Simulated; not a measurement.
# Magnetic state of GdNiGe3 from several starts

A self-consistent run ends on one state, which hangs on the start. Several orders of GdNiGe3 are therefore started and their energies compared.

Program: an electronic-structure code. Level of theory: PBE with U = 6 eV on Gd f; plane-wave spin-polarised DFT, collinear, PAW, self-consistent single point; PAW set soft_1. Results are calculated unless marked as measured.

Most raw output is cut from this account.

### 1. Set-up

The structure is orthorhombic, space group Cmmm (No. 65). Conventional cell: a = 4.140 Å, b = 21.646 Å, c = 4.128 Å, α = 90.00°, β = 90.00°, γ = 90.00°. Nearest to Gd lie 10 Ge at 3.10 to 3.23 Å and 4 Ni at 3.18 Å. Ni has 5 Ge at 2.30 to 2.37 Å and 4 Gd at 3.18 Å nearest. Ge has 1 Ni at 2.30 Å and 2 Ge at 2.53 Å and 6 Gd at 3.10 to 3.23 Å nearest. Ge has 2 Ni at 2.36 Å and 5 Ge at 2.48 to 2.92 Å and 2 Gd at 3.18 Å nearest. Nearest to Ge lie 2 Ni at 2.37 Å and 5 Ge at 2.48 to 2.92 Å and 2 Gd at 3.17 Å. Farther neighbours are not listed.

### 2. Start 1: ferro ++++

The density is converged from the given moments; the state reached depends on that start.

All moments start parallel, the simplest order.

Input file input.yaml:

```yaml
crystal:
  lattice:
    - [2.070199, -10.823014, 0.0]
    - [2.070199, 10.823014, 0.0]
    - [0.0, 0.0, 4.127765]
  atoms:
    - { symbol: Gd, position: [0.168436, 0.831564, 0.5], spin: 7.0 }
    - { symbol: Gd, position: [0.831564, 0.168436, 0.5], spin: 7.0 }
    - { symbol: Ni, position: [0.38983, 0.61017, 0.0], spin: 1.0 }
    - { symbol: Ni, position: [0.61017, 0.38983, 0.0], spin: 1.0 }
    - { symbol: Ge, position: [0.283452, 0.716548, 0.0] }
    - { symbol: Ge, position: [0.716548, 0.283452, 0.0] }
    - { symbol: Ge, position: [0.442826, 0.557174, 0.5] }
    - { symbol: Ge, position: [0.557174, 0.442826, 0.5] }
    - { symbol: Ge, position: [0.057261, 0.942739, 0.0] }
    - { symbol: Ge, position: [0.942739, 0.057261, 0.0] }
magnetization:
  spin_polarized: true
kpoints:
  mp_grid: { grid: [8, 8, 8] }
hamiltonian:
  xc: pbe
  hubbard:
    sites: [{ species: Gd, l: f, u_eff: 6.0 }]
    projectors: ortho-atomic
  pseudopotentials: { kind: paw, paw: { folder: soft_1 } }
scf:
  occupations: { method: fermi_dirac, width: 0.05 }
  lower_state_search: "off"
checkpoint:
  write: ground.run
  compress: false
  write_wavefunctions: false
  write_every: 100000
```

Started as:

```sh
> dft run input.yaml --threads 8 --pin off --max-ram 15360MiB --backend cpu --events-out ev --progress --plain --runs-dir out
```

Elapsed: 73 s, on 8 threads of Arm Neoverse V1, shared host; peak memory 3.5 GiB; 9.2 min of CPU time.

Site moment by atom:

```
atom  site moment (μB)
 Gd1              7.10
 Gd2              7.10
 Ni3             -0.02
 Ni4             -0.02
 Ge5             -0.02
 Ge6             -0.02
 Ge7             -0.01
 Ge8             -0.01
 Ge9             -0.01
Ge10             -0.01
```

The run ends ferromagnetic, with moments up to 7.10 μB; some typed moments fell under 0.15 μB.

### 3. Run 2 (antiferro +−+−)

Opposed moments come next; the k mesh has the same density, so that energies compare.

input.yaml, as its differences from that of step 2:

```diff
@@ -7,5 +7,5 @@
     - { symbol: Gd, position: [0.168436, 0.831564, 0.5], spin: 7.0 }
-    - { symbol: Gd, position: [0.831564, 0.168436, 0.5], spin: 7.0 }
+    - { symbol: Gd, position: [0.831564, 0.168436, 0.5], spin: -7.0 }
     - { symbol: Ni, position: [0.38983, 0.61017, 0.0], spin: 1.0 }
-    - { symbol: Ni, position: [0.61017, 0.38983, 0.0], spin: 1.0 }
+    - { symbol: Ni, position: [0.61017, 0.38983, 0.0], spin: -1.0 }
     - { symbol: Ge, position: [0.283452, 0.716548, 0.0] }
```

It took 2.1 min on 8 threads; peak memory 3.6 GiB; 17 min of CPU time.

Site moment by atom:

```csv
atom,site moment (μB)
Gd1,7.11
Gd2,-7.11
Ni3,0.01
Ni4,-0.01
Ge5,0.01
Ge6,-0.01
Ge7,0.00
Ge8,0.00
Ge9,0.00
Ge10,0.00
```

The run ends antiferromagnetic, with moments up to 7.11 μB; some typed moments fell under 0.15 μB, 1.15 meV an atom below the first run in free energy.

### 4. Run 3 (antiferro +−−+)

A self-consistent run from these starting moments shows which magnetic state they lead to.

input.yaml, as its differences from that of step 3:

```diff
@@ -8,4 +8,4 @@
     - { symbol: Gd, position: [0.831564, 0.168436, 0.5], spin: -7.0 }
-    - { symbol: Ni, position: [0.38983, 0.61017, 0.0], spin: 1.0 }
-    - { symbol: Ni, position: [0.61017, 0.38983, 0.0], spin: -1.0 }
+    - { symbol: Ni, position: [0.38983, 0.61017, 0.0], spin: -1.0 }
+    - { symbol: Ni, position: [0.61017, 0.38983, 0.0], spin: 1.0 }
     - { symbol: Ge, position: [0.283452, 0.716548, 0.0] }
```

It took 2.4 min on 8 threads; peak memory 3.6 GiB.

Site moment by atom:

```
atom  site moment (μB)
 Gd1              7.11
 Gd2             -7.11
 Ni3              0.01
 Ni4             -0.01
 Ge5              0.01
 Ge6             -0.01
 Ge7              0.00
 Ge8              0.00
 Ge9              0.00
Ge10              0.00
```

The run ends antiferromagnetic, with moments up to 7.11 μB; some typed moments fell under 0.15 μB, 1.15 meV an atom below the first run in free energy.

### 5. Run 4 (ferri ++−−)

input.yaml, as its differences from that of step 4:

```diff
@@ -7,5 +7,5 @@
     - { symbol: Gd, position: [0.168436, 0.831564, 0.5], spin: 7.0 }
-    - { symbol: Gd, position: [0.831564, 0.168436, 0.5], spin: -7.0 }
+    - { symbol: Gd, position: [0.831564, 0.168436, 0.5], spin: 7.0 }
     - { symbol: Ni, position: [0.38983, 0.61017, 0.0], spin: -1.0 }
-    - { symbol: Ni, position: [0.61017, 0.38983, 0.0], spin: 1.0 }
+    - { symbol: Ni, position: [0.61017, 0.38983, 0.0], spin: -1.0 }
     - { symbol: Ge, position: [0.283452, 0.716548, 0.0] }
```

It took 84 s on 8 threads; peak memory 3.5 GiB; 11 min of CPU time.

The run ends ferromagnetic, with moments up to 7.10 μB; some typed moments fell under 0.15 μB.

### 6. Order 5, typed as ferri +−++

input.yaml, as its differences from that of step 5:

```diff
@@ -7,5 +7,5 @@
     - { symbol: Gd, position: [0.168436, 0.831564, 0.5], spin: 7.0 }
-    - { symbol: Gd, position: [0.831564, 0.168436, 0.5], spin: 7.0 }
-    - { symbol: Ni, position: [0.38983, 0.61017, 0.0], spin: -1.0 }
-    - { symbol: Ni, position: [0.61017, 0.38983, 0.0], spin: -1.0 }
+    - { symbol: Gd, position: [0.831564, 0.168436, 0.5], spin: -7.0 }
+    - { symbol: Ni, position: [0.38983, 0.61017, 0.0], spin: 1.0 }
+    - { symbol: Ni, position: [0.61017, 0.38983, 0.0], spin: 1.0 }
     - { symbol: Ge, position: [0.283452, 0.716548, 0.0] }
```

It took 2.8 min on 8 threads; peak memory 3.6 GiB.

The run ends antiferromagnetic, with moments up to 7.11 μB; some typed moments fell under 0.15 μB, 1.15 meV an atom below the first run in free energy.

### 7. Order 6, typed as ferri +++−

input.yaml, as its differences from that of step 6:

```diff
@@ -7,5 +7,5 @@
     - { symbol: Gd, position: [0.168436, 0.831564, 0.5], spin: 7.0 }
-    - { symbol: Gd, position: [0.831564, 0.168436, 0.5], spin: -7.0 }
+    - { symbol: Gd, position: [0.831564, 0.168436, 0.5], spin: 7.0 }
     - { symbol: Ni, position: [0.38983, 0.61017, 0.0], spin: 1.0 }
-    - { symbol: Ni, position: [0.61017, 0.38983, 0.0], spin: 1.0 }
+    - { symbol: Ni, position: [0.61017, 0.38983, 0.0], spin: -1.0 }
     - { symbol: Ge, position: [0.283452, 0.716548, 0.0] }
```

It took 2.6 min on 8 threads; peak memory 3.5 GiB; 20 min of CPU time.

The run ends ferromagnetic, with moments up to 7.10 μB; some typed moments fell under 0.15 μB.

### 8. Ranking

Lowest of the starts tried; no proof of the ground state; magnetic atoms are those with over 0.25 μB in the lowest state with moments; «order kept» is no where a typed moment turned over or fell under 0.15 μB. Ranking, by row:

| typed order | final state | order kept | energy over the lowest (meV an atom) | energy (meV a magnetic atom) | largest moment (μB) | net moment (μB a cell) | atoms |
| --- | --- | --- | --- | --- | --- | --- | --- |
| antiferro +--+ | antiferromagnetic | no | 0 | 0 | 7.115 | 0 | 10 |
| antiferro +-+- | antiferromagnetic | no | 0 | 0 | 7.115 | 0 | 10 |
| ferri +-++ | antiferromagnetic | no | 0 | 0 | 7.115 | 0 | 10 |
| ferri ++-- | ferromagnetic | no | 1.146 | 5.729 | 7.097 | 14.28 | 10 |
| ferri +++- | ferromagnetic | no | 1.146 | 5.729 | 7.097 | 14.28 | 10 |
| ferro ++++ | ferromagnetic | no | 1.146 | 5.729 | 7.097 | 14.28 | 10 |

### 9. Results

| Quantity | Value |
| --- | --- |
| lowest state found | antiferromagnetic (typed antiferro +−−+) |
| largest site moment in that state | 7.11 μB |
| net moment a cell in that state | 0 μB |
| next state | ferromagnetic, 5.73 meV a magnetic atom higher |

**Reading.** Of the runs that finished, the antiferromagnetic state from the start «antiferro +−−+» lies lowest, with moments up to 7.11 μB, 5.7 meV a magnetic atom below the next, a ferromagnetic state.

To bear in mind: Only free energies at a smearing of 0.05 eV are compared; with states at the Fermi level the differences shift at zero width. Only 2 distinct end states were reached, which is no proof of the ground state: further patterns and wavevectors are not in the ranking. The cell is a computed entry of a database, at its computed volume; whether it is the phase that this substance takes at low temperature was not checked, so the results belong to this structure alone. The program's own search for lower states was off in the run that this rests on. The 4f shell is half filled, so it carries no orbital moment to first order.

[Logs and program files are shortened in this print: banners, set-up blocks, solver, clock and traceback lines can be left out without a mark of their own.]

[Logs are printed without paths, hosts, clocks, repeated set-up lines and the standing remarks that a program may print on its own settings, such as how far it seeks lower states.]

[Hosts, paths, dates, database ids (printed as entryN), source tags and the programs' standing remarks are cut or masked in the printed files.]

[Where a cell is said to come from a database of computed structures, the database is the Materials Project.]
